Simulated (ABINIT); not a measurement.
CsAsF6 (R-3), treated twice.

```
Cs As F
1.0
     3.85586    2.22618    2.62205
    -3.85586    2.22618    2.62205
     0.00000   -4.45236    2.62205
Cs As F
1 1 6
Direct
  0.50000 0.50000 0.50000
  0.00000 0.00000 0.00000
  0.18960 0.27548 0.92234
  0.27548 0.92234 0.18960
  0.07766 0.81040 0.72452
  0.72452 0.07766 0.81040
  0.81040 0.72452 0.07766
  0.92234 0.18960 0.27548
```

The cell and positions are those that the Materials Project relaxed with its own functionals (PBE, PBE+U or r2SCAN), kept fixed. Spin-orbit coupling is left out unless a run names it.

The first (ABINIT, G0W0 on PBEsol, norm-conserving files, 2×2×2 mesh, 162 bands, screening to 130.6 eV, Godby-Needs plasmon pole) moved the gap on the mesh from 5.68 eV to 10.41 eV.

Question: What gap does the second give (ABINIT, evGW on PBEsol, norm-conserving files, 2×2×2 mesh, 162 bands, screening to 130.6 eV, Godby-Needs plasmon pole, carried to self-consistency)?

11.98 eV, that is +1.56 eV from the first. Updating W too weakens the screening and widens the gap further.

The 2×2×2 mesh is coarse for this cell, which bears on the long-range parts of exchange and screening.

In the updated screening the q = 0 part is built from Kohn-Sham bands under a rigid shift, the other q from the quasiparticle levels.

Measured cost of this study's runs, whether or not they are used above (ABINIT, PBEsol, CsAsF6, 8 atoms, cutoff 44 Ha), all on 4 MPI ranks of Arm Neoverse V2, shared host:

| run | k-mesh | bands | screening cutoff | frequencies | runs | wall time |
| --- | --- | --- | --- | --- | --- | --- |
| SCF | 4×4×4 | – | – | – | 1 | 2.1 min |
| states at fixed density | 2×2×2 | 178 | – | – | 1 | 80 s |
| screening | 2×2×2 | 162 | 4.8 Ha | plasmon pole | 1 | 81 s |
| G0W0 self-energy | 2×2×2 | 162 | 4.8 Ha | plasmon pole | 1 | 11 s |
| screening, one cycle | 2×2×2 | 162 | 4.8 Ha | plasmon pole | 6 | 24 to 59 s each |
| evGW self-energy, one cycle | 2×2×2 | 162 | 4.8 Ha | plasmon pole | 3 | 4.5 to 4.6 min each |

Each time is that of one step. Some steps read the files of earlier runs, which need not all be listed here.

[Paths, hosts, dates, memory and timing lines, banners, echoed tables and standing remarks are left out of the program output.]

[Logs are printed without paths, hosts, clocks, repeated set-up lines and the standing remarks that a program may print on its own settings, such as how far it seeks lower states.]

[Runs of the session that timed out or met a known fault of the program may be left out.]

[Hosts, paths, dates, database ids (printed as entryN), source tags and the programs' standing remarks are cut or masked in the printed files.]

[G0W0 gaps are taken among the corrected bands and points alone; a level outside them can change the order at an edge.]

[Where the unnamed code stands beside ABINIT at settings called matched, ABINIT's density can come from a denser mesh and the files from another edition; pairs whose starting gaps differed by over 0.03 eV were left out, so agreement reads better than it is.]
